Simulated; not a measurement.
# Ba2NiTeO6: exchange against the Hubbard U, a fit and a prediction

One exchange coupling of Ba2NiTeO6 was computed for several values of U. Fit a simple law to all rows but one, and predict the row left out.

Main program and level: unnamed code; PBEsol with U = 6 eV on Ni d; plane-wave spin-polarised DFT, collinear, default PAW files, exchange couplings from one run's states.

In doubt: warnings of the run leave room for a lower electronic state (in some of the runs), so energies may not be the lowest and differences between runs may mislead.

### 1. Starting point

It takes space group R-3m (No. 166, trigonal). Conventional cell: a = 5.797 Å, b = 5.797 Å, c = 28.595 Å, α = 90.00°, β = 90.00°, γ = 120.00°. Nearest to Ba lie 12 O at 2.84 to 3.09 Å. Ba has 12 O at 2.90 to 2.95 Å nearest. Ni has 6 O at 2.01 to 2.17 Å nearest. Nearest to Te lie 6 O at 1.93 Å. Nearest to O lie 1 Te at 1.93 Å and 1 Ni at 2.17 Å and 4 Ba at 2.84 to 2.94 Å. Farther neighbours and most contacts between anions are not listed.

### 2. The reference run

Input file input.yaml:

```yaml
crystal:
  lattice:
    - [2.8985, 1.6734497552, 9.5316633333]
    - [-2.8985, 1.6734497552, 9.5316633333]
    - [0.0, -3.3468995105, 9.5316633333]
  atoms:
    - { symbol: Ba, position: [0.28396, 0.28396, 0.28396] }
    - { symbol: Ba, position: [0.71604, 0.71604, 0.71604] }
    - { symbol: Ba, position: [0.12646, 0.12646, 0.12646] }
    - { symbol: Ba, position: [0.87354, 0.87354, 0.87354] }
    - { symbol: Ni, position: [0.4055, 0.4055, 0.4055], spin: 1.7 }
    - { symbol: Ni, position: [0.5945, 0.5945, 0.5945], spin: -1.7 }
    - { symbol: Te, position: [0.5, 0.5, 0.5] }
    - { symbol: Te, position: [0.0, 0.0, 0.0] }
    - { symbol: O, position: [0.6123, 0.1533, 0.6123] }
    - { symbol: O, position: [0.6123, 0.6123, 0.1533] }
    - { symbol: O, position: [0.1533, 0.6123, 0.6123] }
    - { symbol: O, position: [0.3877, 0.8467, 0.3877] }
    - { symbol: O, position: [0.8467, 0.3877, 0.3877] }
    - { symbol: O, position: [0.3877, 0.3877, 0.8467] }
    - { symbol: O, position: [0.8045, 0.2735, 0.8045] }
    - { symbol: O, position: [0.8045, 0.8045, 0.2735] }
    - { symbol: O, position: [0.2735, 0.8045, 0.8045] }
    - { symbol: O, position: [0.1955, 0.7265, 0.1955] }
    - { symbol: O, position: [0.7265, 0.1955, 0.1955] }
    - { symbol: O, position: [0.1955, 0.1955, 0.7265] }
magnetization:
  spin_polarized: true
kpoints:
  mp_grid: { grid: [6, 6, 6] }
  band_path:
    path:
      - [0.0, 0.0, 0.0]
      - [0.5, 0.5, 0.5]
      - [0.8127840487, 0.1872159513, 0.5]
      - [0.5, -0.1872159513, 0.1872159513]
      - [0.5, 0.0, 0.0]
      - [0.0, 0.0, 0.0]
      - [0.3436079756, -0.3436079756, 0.0]
    npoints: 11
hamiltonian:
  xc: pbesol
  hubbard:
    sites: [{ species: Ni, l: d, u_eff: 6.0, starting_ns: occupation_matrices }]
    projectors: ortho-atomic
scf:
  occupations: { method: fermi_dirac, width: 0.05 }
  lower_state_search: "off"
output:
  write_bands: true
  eigenstates:
    nscf_kmesh: { grid: [6, 6, 6] }
    top_band: c135
    exchange_couplings: { magnetic: [{ species: Ni }] }
checkpoint:
  read: ground.run
```

Launch:

```bash
$ dft run input.yaml --threads 16 --pin off --max-ram 30720MiB --backend cpu --events-out ev --progress --plain --runs-dir out
```

Numbers of over 12 decimals in the logs are rounded to 6 here.

What it wrote:

```text
[...]
k-point 1 ↑: bands = [... 86 lower, 9.4951, 9.5335, 9.5985, 9.6729, 12.6913, 13.4118, 13.4515, 13.9411, ... 18 higher]
  k-point 2 ↑: bands = [... 86 lower, 9.4737, 9.4946, 9.5684, 9.6624, 12.7286, 13.4239, 13.8782, 14.2599, ... 18 higher]
  k-point 31 ↓: bands = [... 86 lower, 9.5497, 9.5783, 9.6921, 9.6921, 12.8219, 13.4196, 13.4196, 13.6913, ... 18 higher]
Occupation matrices written to <dir>
[key lines of the parts left out:]
SCF converged after 17 iterations
Magnetization: 0.0000 μB (90.0000 up, 90.0000 down)
Free energy (F): -55598.249582 eV
Fermi energy:    11.185278 eV
```

Run time: 7.7 min. Hardware: 16 threads of Arm Neoverse V2, shared host; peak memory 7.9 GiB.

The state is antiferromagnetic, the couplings are taken by the formula for constrained moments, and E = −Σ J_ij e_i·e_j over ordered pairs of unit vectors. The series follows the Ni–Ni pairs at 5.31 Å that are the strongest in this run. The other runs read the same saved state with another U_eff and converge it again.

### 3. The series

| U (eV) | J (meV) | mean-field temperature (K) | largest moment (μB) | cheapest rotation on the mesh | gap |
| --- | --- | --- | --- | --- | --- |
| 0 | -3.968 | 105 | 1.47 | negative | open |
| 3.6 | ? | ? | ? | ? | ? |
| 6 | -1.331 | 31.9 | 1.66 | negative | open |
| 8.4 | -0.8985 | 20.9 | 1.72 | negative | open |

The cheapest rotation is the lowest energy of a small turn of the moments; a negative one marks a state that is not the lowest by its couplings. Wanted: J at U = 3.6 eV.

### 4. The fit

As a first guess: antiferromagnetic exchange by virtual hops, direct or through an anion, goes as t²/(U + Δ) in its simplest form, with a hopping t and an offset Δ that U does not change. Then 1/|J| is a straight line in U: 1/|J| = a + b U.

| x = U | y = 1/\|J\| | x − x̄ | y − ȳ | fit |
| --- | --- | --- | --- | --- |
| 0 | 0.2520 | -4.8 | -0.453 | 0.2313 |
| 6 | 0.7513 | 1.20 | 0.0459 | 0.8240 |
| 8.4 | 1.113 | 3.60 | 0.408 | 1.061 |

With x̄ = 4.8 and ȳ = 0.7054, least squares gives b = Σ(x − x̄)(y − ȳ)/Σ(x − x̄)² = 0.09879 and a = ȳ − b x̄ = 0.2313. At x = 3.6 the line gives y = 0.5869, so J = -1.70 meV.

### 5. Outcome

```
J predicted by the fit                     : -1.70 meV
J of the withheld run                      : -2.00 meV
mean-field temperature of the withheld run : 49.3 K
largest moment of the withheld run         : 1.60 μB
its cheapest rotation and gap              : negative, open
```

In words: The fit predicts -1.70 meV, and the withheld run gave -2.00 meV: a miss of 15 %. The line holds the rows used within 9 % of J, so the simple law is only rough over this range. No offset Δ is read from this fit. In 4 of the 4 runs the program gave no Tyablikov temperature (state not lowest). In every row the state is not the lowest by its own couplings, so another order may lie lower. At 0 another pair is stronger than the one followed. Where the cheapest rotation is negative the state is not the lowest by its own couplings, or nearly so, and the mean-field temperature can be that of another order; the fit is made on J alone.

Caveats: Temperatures are mean-field values for classical spins, which lie above the model's own transition. Against total energies, these couplings put the other orders at 7.3 meV («ferro ++», self-consistent 7.4) a magnetic atom above «antiferro +−» (free energies at a smearing of 0.05 eV; pairs out to 11.6 Å, the last 1 Å of which moves the sums by up to 1.6e-4 meV; q in fractions of the reciprocal vectors of the smallest cell). The cell is a database entry; whether it is the phase that this substance takes at low temperature was not checked, so the results belong to this structure alone. Left out of this account: 5 Monte Carlo runs that failed a check (kept pairs that miss the full mean field or do not join the spins in all directions, a cold end out of equilibrium, or a doubtful anisotropy). The program's own search for lower states was off in the run that this rests on.

[Logs and program files are shortened in this print: banners, set-up blocks, solver, clock and traceback lines can be left out without a mark of their own.]

[Logs are printed without paths, hosts, clocks, repeated set-up lines and the standing remarks that a program may print on its own settings, such as how far it seeks lower states.]

[Hosts, paths, dates, database ids (printed as entryN), source tags and the programs' standing remarks are cut or masked in the printed files.]

[Where a cell is said to come from a database of computed structures, the database is the Materials Project.]
